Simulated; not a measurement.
# ZnInGaO4 (R3m): band gap by G0W0 on PBE, part 2 of 2

Wanted: the fundamental gap of ZnInGaO4 (R3m) with a many-body correction, and what it costs.

PBE, then G0W0 on it, plane waves, PAW. Known limits of the many-body steps: not at the basis limit; d shell near the gap, gap tends to lie low; no spin-orbit coupling.

So far. Step 2 (Bands along the symmetry lines): The gap is direct, at Γ.

### 3. One-shot GW

G0W0 replaces the xc potential by the self-energy, built once from these orbitals. Only a window of levels is corrected, while the sums run over the empty bands that the input names. This step takes PAW set soft_1 files.

This step: G0W0 on PBE, plane waves, PAW; PAW set soft_1.

Contents of input.yaml:

```yaml
crystal:
  lattice:
    - [1.6803268679, 0.9701371695, 8.713405462]
    - [-1.6803268679, 0.9701371695, 8.713405462]
    - [0.0, -1.940274339, 8.713405462]
  atoms:
    - { symbol: Zn, position: [0.218382, 0.218382, 0.218382] }
    - { symbol: In, position: [0.002768, 0.002768, 0.002768] }
    - { symbol: Ga, position: [0.787034, 0.787034, 0.787034] }
    - { symbol: O, position: [0.295143, 0.295143, 0.295143] }
    - { symbol: O, position: [0.711358, 0.711358, 0.711358] }
    - { symbol: O, position: [0.121717, 0.121717, 0.121717] }
    - { symbol: O, position: [0.863599, 0.863599, 0.863599] }
kpoints:
  mp_grid: { grid: [6, 6, 6] }
hamiltonian:
  xc: pbe
  pseudopotentials: { kind: paw, paw: { folder: soft_1 } }
scf:
  occupations: { method: fixed }
gw:
  n_empty_bands: 675
  ecut_chi: 230.0
  qp_bands: [v2, c2]
  qp_kpoints: band_edges
  screening: { model: contour_deformation }
```

The run is started by

```console
$ dft run input.yaml --threads 2 --pin off --max-ram 73728MiB --backend cuda --events-out ev --progress --plain --runs-dir out --devices 1 --max-vram 13GiB
```

Numbers of over 12 decimals in the logs are rounded to 6 here.

Log:

```text
GPUs: using 1 of 1 available (devices: 1).
[...]
GPU FFT provider: cuFFT
GPU libraries: cuBLAS 13.8.2, cuFFT 12.4.0, cuSOLVER 12.3.4
Crystal: 7 atoms, lattice volume = 85.225 Å³
Basis set: ecut = 420 eV, 1667 PW (Γ)
Bands: 38, of which v1, the nominal top of the filled ones, is band 31 counted from 1 (30 counted from 0)
Symmetry: 6 space group operations
[...]
k-points: 32 of 216 (time reversal used)
[...]
GPU buffer pool allocated for 216000 grid points (all kernels)
[...]
SCF iter   1: F=—  HF=-14972.653179 eV  |F-HF|=—  |Δ(HF+E_count)|=         —  Δρ=9.64e-2  dr2=4.80e0  ethr=3.10e-3  ⟨swp⟩=4.0  Hψ=4295  notcnv=0  defer=152
[...]
SCF iter  12: F=-14971.174183 eV  HF=-14971.174183 eV  |F-HF|=3.34e-9  |Δ(HF+E_count)|=   1.49e-7  Δρ=8.44e-6  dr2=3.19e-8  ethr=1.61e-10  ⟨swp⟩=9.1  Hψ=4637  notcnv=0
SCF 1 converged in 12 iterations: F = -14971.174183 eV  dr2 = 3.19e-8
[...]
NSCF: frozen V_eff on 32 k-points, pencils in batches of 32, up to order 152
the band table was solved once the SCF had ended and its energy, with any forces and stress, was formed, with the checks that follow a solve (4944 applications of the Hamiltonian). They found nothing against the state; the energy, forces and stress were not computed again (output.eigenvalues in the input reference)
[...]
NSCF: frozen V_eff on 32 k-points
G₀W₀ screening: q 1/32
[... further progress lines ...]
[...]
SCF converged after 12 iterations
Free energy (F): -14971.174183 eV
[...]
Internal energy: -14971.174183 eV  (E = F + TS)
E sigma→0 (E₀):  -14971.174183 eV
Fermi energy:    7.821268 eV
[...]
--- Band table (eV; the first three rows and the last of 32) ---
  k-point 0: bands = [... 27 lower, 7.0591, 7.3008, 7.8213, 7.8213, 8.8868, 12.0181, 12.6870, 13.5830, ... 3 higher]
  k-point 1: bands = [... 27 lower, 7.0848, 7.0925, 7.4654, 7.6177, 10.4030, 12.4168, 13.2044, 14.4797, ... 3 higher]
  k-point 2: bands = [... 27 lower, 6.9067, 6.9372, 7.3363, 7.4226, 12.4093, 13.0033, 13.8880, 15.5182, ... 3 higher]
  k-point 31: bands = [... 27 lower, 7.0339, 7.0339, 7.8193, 7.8193, 10.2700, 10.6347, 12.9538, 13.8549, ... 3 higher]
--- G₀W₀: contour deformation, 7 samples at zero and on the imaginary axis and 3 off it, 216 q-points, 675 empty bands' worth ---
  eigenvalues of the whole cell's RPA ε∞ on this k-mesh (on a slab, of 1 + 4πα/V) = 4.5999, 4.8376, 4.8376; static W/v taken at q = 0 is 0.196258
  bands read: the sum over 706 bands ends inside a degenerate multiplet in 2 slots, whose members it reads at an even weight; the widest, k=13: bands 706 to 707 (counted from 1) at 1/2 each
  gw.qp_kpoints: band_edges: 32 of 32 stored k-points solved, in 1 pass; an edge of the gap read off the rows below is read off those points alone
  `?` marks the rows in doubt; gw_qp.tsv's column doubts and the gw_qp event give each row's grounds
    ik  band        ε_KS         Σx   Σc(E_QP)       V_xc       Z   E_QP_lin       E_QP  E_QP is
     0    30      7.8213   -33.4443     5.2565   -26.9976  0.7361     6.6203     6.6311  root
     0    31      7.8213   -33.4443     5.2565   -26.9976  0.7361     6.6203     6.6311  root
     0    32      8.8868   -11.7077    -3.2880   -15.3272  0.8100     9.2201     9.2182  root
     0    33     12.0181   -13.8389    -3.8344   -18.3139  0.7720    12.6737    12.6588  root
     1    30      7.4654   -29.9730     4.9881   -23.9911  0.7323     6.3964     6.4715  root ?
     1    31      7.6177   -32.7612     5.2218   -26.3602  0.7343     6.4267     6.4385  root
     1    32     10.4030   -13.6315    -3.1752   -17.2795  0.7890    10.8808    10.8758  root
     1    33     12.4168   -13.0986    -4.0999   -17.8737  0.7736    13.1091    13.0920  root
     2    30      7.3363   -29.6169     4.8297   -23.8321  0.7298     6.3242     6.3812  root
     2    31      7.4226   -30.2179     5.1044   -24.1136  0.7317     6.3454     6.4227  root
     2    32     12.4093   -12.7148    -4.1131   -17.5149  0.7795    13.1105    13.0963  root
     2    33     13.0033   -11.2000    -4.4460   -16.2865  0.7856    13.6572    13.6438  root
     3    30      7.3038   -28.5389     4.6359   -23.0011  0.7292     6.3590     6.4019  root
     3    31      7.5580   -30.5781     5.0667   -24.5168  0.7335     6.4910     6.5634  root ?
     3    32     12.9299   -10.4162    -4.4634   -15.4435  0.7989    13.5031    13.4937  root
     3    33     13.5690   -11.9945    -4.6192   -17.3662  0.7802    14.3427    14.3214  root
     4    30      7.5130   -29.8279     4.9345   -23.9148  0.7324     6.4679     6.5344  root
     4    31      7.6234   -32.6399     5.1940   -26.2767  0.7343     6.4420     6.4543  root
     4    32     10.4146   -13.5056    -3.2132   -17.1941  0.7897    10.8950    10.8898  root
     4    33     12.3207   -13.1122    -4.0177   -17.7880  0.7743    12.9944    12.9788  root
     5    30      7.2321   -30.5111     5.0149   -24.4832  0.7316     6.1320     6.2191  root ?
     5    31      7.4862   -29.4864     4.9688   -23.5561  0.7307     6.4652     6.5247  root
     5    32     12.0349   -13.4305    -3.8728   -17.9765  0.7763    12.7218    12.7082  root
     5    33     12.9859   -12.1139    -4.3877   -17.2014  0.7758    13.7035    13.6857  root
     6    30      7.0250   -28.3468     4.7348   -22.6661  0.7287     6.0240     6.0792  root
     6    31      7.5794   -30.1598     5.0074   -24.1776  0.7327     6.5416     6.6046  root
     6    32     13.4117   -12.9840    -4.5922   -18.3425  0.7738    14.2003    14.1778  root
     6    33     14.0070   -11.2351    -4.7296   -16.7248  0.7775    14.7892    14.7670  root
     7    30      7.0336   -28.1821     4.6960   -22.5489  0.7287     6.0438     6.0964  root
     7    31      7.5312   -30.0745     5.0664   -24.0278  0.7315     6.4844     6.5510  root
     7    32     13.4005   -12.9115    -4.5834   -18.2577  0.7742    14.1852    14.1632  root
     7    33     13.9592   -11.2649    -4.7033   -16.7248  0.7780    14.7372    14.7158  root
     8    30      7.2150   -30.7531     5.0425   -24.6906  0.7317     6.1008     6.1950  root ?
     8    31      7.4763   -29.2138     4.9637   -23.2965  0.7299     6.4660     6.5226  root
     8    32     11.9885   -13.4535    -3.8494   -17.9743  0.7766    12.6735    12.6600  root
     8    33     13.0947   -12.0322    -4.4783   -17.2159  0.7759    13.8185    13.8001  root
     9    30      7.2086   -29.0556     5.1139   -22.9527  0.7279     6.1471     6.2196  root
     9    31      7.3957   -29.4866     4.7695   -23.7729  0.7308     6.3987     6.4516  root
     9    32     12.3746   -12.2457    -4.1484   -17.0654  0.7825    13.0598    13.0459  root
     9    33     12.8983   -11.8542    -4.3404   -16.8478  0.7825    13.5655    13.5516  root
    10    30      7.0278   -29.1084     4.9454   -23.1699  0.7288     5.9591     6.0348  root
    10    31      7.4149   -29.7967     4.9792   -23.8455  0.7310     6.3790     6.4429  root
    10    32     13.4201   -13.0734    -4.5869   -18.4319  0.7721    14.2145    14.1917  root
    10    33     13.9075   -11.3787    -4.6820   -16.8238  0.7784    14.6929    14.6707  root
[...]
11    31      7.4777   -30.0138     5.1370   -23.8854  0.7305     6.4135     6.4863  root ?
[...]
14    30      7.4872   -30.9197     5.1513   -24.7444  0.7329     6.3664     6.4632  root ?
[...]
15    31      7.5071   -30.4405     5.0335   -24.4126  0.7334     6.4395     6.5127  root ?
[...]
18    30      7.5694   -30.5518     5.0381   -24.5154  0.7330     6.4952     6.5712  root ?
[...]
19    30      7.2121   -30.3844     5.0791   -24.2876  0.7306     6.1025     6.1944  root ?
[...]
22    30      7.3577   -30.1522     5.0379   -24.1166  0.7318     6.2848     6.3601  root ?
[...]
23    30      7.0230   -29.1970     4.9177   -23.2856  0.7291     5.9538     6.0293  root ?
[...]
24    31      7.4771   -30.0225     5.1409   -23.8894  0.7305     6.4116     6.4849  root ?
[...]
25    30      7.2567   -30.5848     5.2037   -24.3595  0.7306     6.1408     6.2350  root ?
[...]
27    30      7.5536   -31.2995     5.1698   -25.1043  0.7337     6.4296     6.5281  root ?
[...]
28    31      7.4919   -30.3848     4.9998   -24.3945  0.7335     6.4301     6.5014  root ?
[...]
28    33     12.8126   -11.4011    -4.2825   -16.3497  0.7822    13.4924    13.4786  root
    29    30      7.5887   -31.1402     5.1235   -25.0005  0.7337     6.4839     6.5725  root ?
    29    31      7.6293   -32.5168     5.1674   -26.1899  0.7344     6.4570     6.4699  root
    29    32     11.0044   -13.7412    -3.4086   -17.6813  0.7831    11.5437    11.5358  root
    29    33     11.4842   -13.1038    -3.5766   -17.2542  0.7806    12.0678    12.0581  root
    30    30      7.1867   -31.0892     5.1038   -24.8431  0.7312     6.0249     6.0445  root
    30    31      7.5510   -30.3095     4.9545   -24.3770  0.7335     6.5083     6.5730  root
    30    32     12.2822   -13.6671    -3.9906   -18.3435  0.7743    12.9835    12.9681  root
    30    33     12.5860   -11.9730    -4.1477   -16.8010  0.7778    13.2806    13.2662  root
    31    30      7.8193   -33.4052     5.2505   -26.9658  0.7361     6.6195     6.6305  root
    31    31      7.8193   -33.4052     5.2505   -26.9658  0.7361     6.6195     6.6305  root
    31    32     10.2700   -14.6432    -2.9071   -17.9472  0.7820    10.6710    10.6669  root
    31    33     10.6347   -13.5373    -3.1279   -17.1310  0.7813    11.1063    11.1006  root
```

Run time: 17 min. Hardware: 1 × NVIDIA H100 80GB HBM3 (shared by 6 runs) with 2 threads of AMD EPYC 7R13 (Zen 3), shared host; peak memory 5 GiB; 29 min of CPU time.

Numbers from this step:

- bands summed: 706
- RPA ε∞ on this mesh (eigenvalues): 4.600, 4.838, 4.838
- plane waves in the screening matrix: 633
- q-points in the mesh: 216
- G0W0 gap on the mesh: 2.587 eV
- k of the valence top: 0, 0, 0
- k of the conduction bottom: 0, 0, 0
- starting gap on the mesh: 1.066 eV
- Z at the valence top: 0.7361
- Z at the conduction bottom: 0.8100
- least direct G0W0 gap on the computed points: 2.587 eV

The gap on the mesh goes from 1.07 eV to 2.59 eV, a correction of +1.52 eV. Between the two edge states, bare exchange in place of the xc potential would open the gap by 10.07 eV, and correlation takes back 8.54 eV.

Limits: finite bands, cutoff and mesh; d shell near the gap, gap tends to lie low; no spin-orbit coupling. v1 is the top filled band, c1 the lowest empty one. The levels before and after the correction (eV, zero at the valence-band top of each column):

|  | conduction bottom | valence top |
| --- | --- | --- |
| Kohn-Sham | 1.07 | 0.00 |
| G0W0 | 2.59 | 0.00 |

|  | level | occupation | energy (eV) |
| --- | --- | --- | --- |
| Kohn-Sham | Γ v2-v1 | 2 | 0.000 |
| Kohn-Sham | Γ c1 | 0 | 1.066 |
| Kohn-Sham | Γ c2 | 0 | 4.197 |
| G0W0 | Γ v2-v1 | 2 | 0.000 |
| G0W0 | Γ c1 | 0 | 2.587 |
| G0W0 | Γ c2 | 0 | 6.028 |

Mean over the mesh in bins of 0.25 1/Å. Table of static inverse dielectric function, diagonal by length of q+G:

| length of q+G (Å⁻¹) | static inverse dielectric function, diagonal |
| --- | --- |
| 0.12 | 0.224 |
| 0.35 | 0.255 |
| 0.50 | 0.281 |
| 0.75 | 0.332 |
| 1.01 | 0.393 |
| 1.27 | 0.454 |
| 1.51 | 0.512 |
| 1.75 | 0.566 |
| 2.00 | 0.621 |
| 2.26 | 0.673 |
| 2.51 | 0.718 |
| 2.75 | 0.756 |
| 3.00 | 0.789 |
| 3.25 | 0.817 |
| 3.50 | 0.842 |
| 3.75 | 0.863 |
| 4.00 | 0.880 |
| 4.25 | 0.896 |
| 4.50 | 0.909 |
| 4.75 | 0.922 |
| 5.01 | 0.932 |
| 5.25 | 0.941 |
| 5.50 | 0.949 |
| 5.75 | 0.956 |
| 6.00 | 0.962 |
| 6.25 | 0.967 |
| 6.50 | 0.972 |
| 6.75 | 0.976 |
| 7.00 | 0.979 |
| 7.25 | 0.982 |
| 7.50 | 0.985 |
| 7.70 | 0.987 |

The parts of the quasiparticle energy at the two band edges (eV; QP = start + Σx + Σc − Vxc):

| run | edge | start | Σx | Σc | Vxc | Z | QP |
| --- | --- | --- | --- | --- | --- | --- | --- |
| G0W0 | valence top | 7.82 | -33.44 | 5.26 | -27.00 | 0.74 | 6.63 |
| G0W0 | conduction bottom | 8.89 | -11.71 | -3.29 | -15.33 | 0.81 | 9.22 |

### 4. What spin-orbit coupling does to the gap

Spin-orbit coupling can split or shift the edges; a non-collinear run measures by how much.

This step: DFT, PBE with spin-orbit coupling, plane waves, PAW; PAW set soft_1.

input.yaml, as its differences from that of step 3:

```diff
@@ -14,13 +14,30 @@
 kpoints:
-  mp_grid: { grid: [6, 6, 6] }
+  mp_grid: { grid: [8, 8, 8] }
+  band_path:
+    path:
+      - [0.0, 0.0, 0.0]
+      - [0.5, 0.5, 0.5]
+      - [0.82506916, 0.17493084, 0.5]
+      - [0.5, -0.17493084, 0.17493084]
+      - [0.5, 0.0, 0.0]
+      - [0.33746542, -0.33746542, 0.0]
+      - [0.66253458, 0.0, 0.33746542]
+      - [0.5, 0.0, 0.5]
+    npoints: 1
 hamiltonian:
   xc: pbe
-  pseudopotentials: { kind: paw, paw: { folder: soft_1 } }
+  pseudopotentials: { kind: paw_fr, paw: { folder: soft_1 } }
 scf:
-  occupations: { method: fixed }
-gw:
-  n_empty_bands: 675
-  ecut_chi: 230.0
-  qp_bands: [v2, c2]
-  qp_kpoints: band_edges
-  screening: { model: contour_deformation }
+  occupations: { method: fermi_dirac, width: 0.02 }
+  n_extra_bands: 12
+magnetization:
+  noncollinear: true
+  spin_orbit: true
+output:
+  eigenvalues: true
+  forces: true
+  stress: true
+  write_density: true
+  write_potential: true
+  elf: true
+  volumetric_format: npy
```

Log:

```text
[...]
GPUs: using 1 of 1 available (devices: 1).
[...]
non-collinear run that drives no moment, with spin-orbit: no starting moment large enough to seed its density (crystal.atoms[].spin), no starting occupations that ask for one, no magnetisation constraint and no magnetic field, so the semilocal B_xc is pinned to zero
[...]
GPU FFT provider: cuFFT
GPU libraries: cuBLAS 13.8.2, cuFFT 12.4.0, cuSOLVER 12.3.4
Crystal: 7 atoms, lattice volume = 85.225 Å³
Basis set: ecut = 420 eV, 1667 PW (Γ), FFT grids on a1−a2, a2, −a2+a3, exchange–correlation on 48×120×48 points (8 copies of the dense FFT grid, shifted against one another)
Bands: 74, of which v1, the nominal top of the filled ones, is band 62 counted from 1 (61 counted from 0)
Symmetry: 6 space group operations + 6 with time reversal
[...]
k-points: 65 of 512 (time reversal used)
Projection manifold: j_resolved (fully-relativistic pseudo-atomic orbitals)
[...]
GPU buffer pool allocated for 34560 grid points (all kernels)
[...]
SCF iter   1: F=—  HF=-14974.729416 eV  |F-HF|=—  |Δ(HF+E_count)|=         —  Δρ=9.67e-2  dr2=4.83e0  dr2_m=0.00e0 (ungated)  ethr=3.10e-3  |M|=0.00e0 ∫|m|=0.00e0 μB  |m|>n=0.0e0 m-floor=0.0e0 τ_xc=0.0e0  β_m=0.30  ⟨swp⟩=7.0  Hψ=24208  notcnv=0  defer=14
[...]
spin=Noncollinear: Resta preconditioning applied to the charge; magnetization (m_x, m_y, m_z) channels mix plain (no charge-response kernel on spin).
[...]
site 1: m = (+0.0000, +0.0000, +0.0000) μB, |m| = 0.0000 μB  (R = 0.91 Å)
  site 2: m = (+0.0000, +0.0000, +0.0000) μB, |m| = 0.0000 μB  (R = 0.80 Å)
  site 3: m = (+0.0000, +0.0000, +0.0000) μB, |m| = 0.0000 μB  (R = 0.83 Å)
  site 4: m = (+0.0000, +0.0000, +0.0000) μB, |m| = 0.0000 μB  (R = 0.82 Å)
  site 5: m = (+0.0000, +0.0000, +0.0000) μB, |m| = 0.0000 μB  (R = 0.80 Å)
  site 6: m = (+0.0000, +0.0000, +0.0000) μB, |m| = 0.0000 μB  (R = 0.83 Å)
Free energy (F): -14973.235480 eV
[...]
Internal energy: -14973.235480 eV  (E = F + TS)
E sigma→0 (E₀):  -14973.235480 eV
Fermi energy:    8.385345 eV
[...]
--- Forces (eV/Å), atoms counted from 1 ---
  atom   1  Zn     0.00000000     0.00000000     0.03507736
  atom   2  In    -0.00000000    -0.00000000     0.04551037
  atom   3  Ga     0.00000000     0.00000000     0.02656083
  atom   4  O      0.00000000     0.00000000     0.02021451
  atom   5  O     -0.00000000    -0.00000000    -0.04881547
  atom   6  O     -0.00000000    -0.00000000    -0.07290665
  atom   7  O      0.00000000     0.00000000    -0.00562845
  max |Σ_I F_I| component: 1.25e-5 eV/Å
--- Stress (GPa, compression-positive) ---
       -0.588992       0.000000       0.000000
        0.000000      -0.588992      -0.000000
        0.000000      -0.000000      -0.657866
  P = ⅓ Tr σ = -0.6119 GPa (-6.119 kbar)
--- Band table (eV; the first three rows and the last of 65) ---
  k-point 0: bands = [... 58 lower, 7.8011, 7.8011, 7.8403, 7.8403, 8.8870, 8.8870, 12.0180, 12.0180, ... 8 higher]
  k-point 1: bands = [... 58 lower, 7.5312, 7.5352, 7.6960, 7.7087, 9.8856, 9.8880, 12.2561, 12.2565, ... 8 higher]
  k-point 2: bands = [... 58 lower, 7.3719, 7.3743, 7.4336, 7.4520, 11.4547, 11.4583, 12.7571, 12.7607, ... 8 higher]
  k-point 64: bands = [... 58 lower, 7.7990, 7.7990, 7.8384, 7.8384, 10.2704, 10.2704, 10.6332, 10.6332, ... 8 higher]
[key lines of the parts left out:]
SCF converged after 12 iterations
Magnetization: |M| = 0.0000 μB,  M = (+0.0000, +0.0000, +0.0000) μB
```

The job ended after 23 s (1 × NVIDIA H100 80GB HBM3 (shared by 6 runs) with 2 threads; peak memory 1.3 GiB).

This step gave:

- pressure: -0.6119 GPa
- gap: 1.047 eV
- valence top at: Γ
- conduction bottom at: Γ
- least direct gap: 1.047 eV

The gap stands −0.02 eV against PBE.

With spin-orbit coupling the PBE gap goes from 1.067 eV to 1.047 eV, a change of −0.020 eV, read at the same corners and edge points and on the mesh. Added to the G0W0 gap, 2.587 eV, it gives 2.567 eV.

### 5. What came out

```yaml
pbe_gap: 1.07 eV, direct
g0w0_gap_on_the_mesh: 2.59 eV, from k = Γ to k = Γ
with_the_spin_orbit_change: 2.57 eV
gw_settings: 6×6×6 mesh, 675 empty bands, screening to 230 eV, PAW set soft_1 files
known_limits: not at the basis limit; d shell near the gap, gap tends to lie low
```

What this shows: The correction moves the gap on the mesh from 1.07 eV to 2.59 eV (+1.52 eV): the valence edge shifts by −1.19 eV and the conduction edge by +0.33 eV on the run's own scale. Z is 0.74 and 0.81 at the edges, as usual for well-defined quasiparticles. The GW step took 17 min, about 95 times the 10 s of the PBE step. Bands and cutoff are finite, so the gap is not at the basis limit. The miss can reach some tenths of an eV and take either sign; the mesh is an error of its own. A d shell, filled or nearly so, lies near the gap. One-shot GW converges very slowly in bands there, not always from below, and on a semilocal start the gap tends to come out low; starts rich in exact exchange can overshoot instead.

[Paths, hosts, dates, memory and timing lines, banners, echoed tables and standing remarks are left out of the program output.]

[Logs are printed without paths, hosts, clocks, repeated set-up lines and the standing remarks that a program may print on its own settings, such as how far it seeks lower states.]

[Runs of the session that timed out or met a known fault of the program may be left out.]

[Cells called generated may have been cut or substituted from an entry of the Crystallography Open Database or the Materials Project.]

[Hosts, paths, dates, database ids (printed as entryN), source tags and the programs' standing remarks are cut or masked in the printed files.]
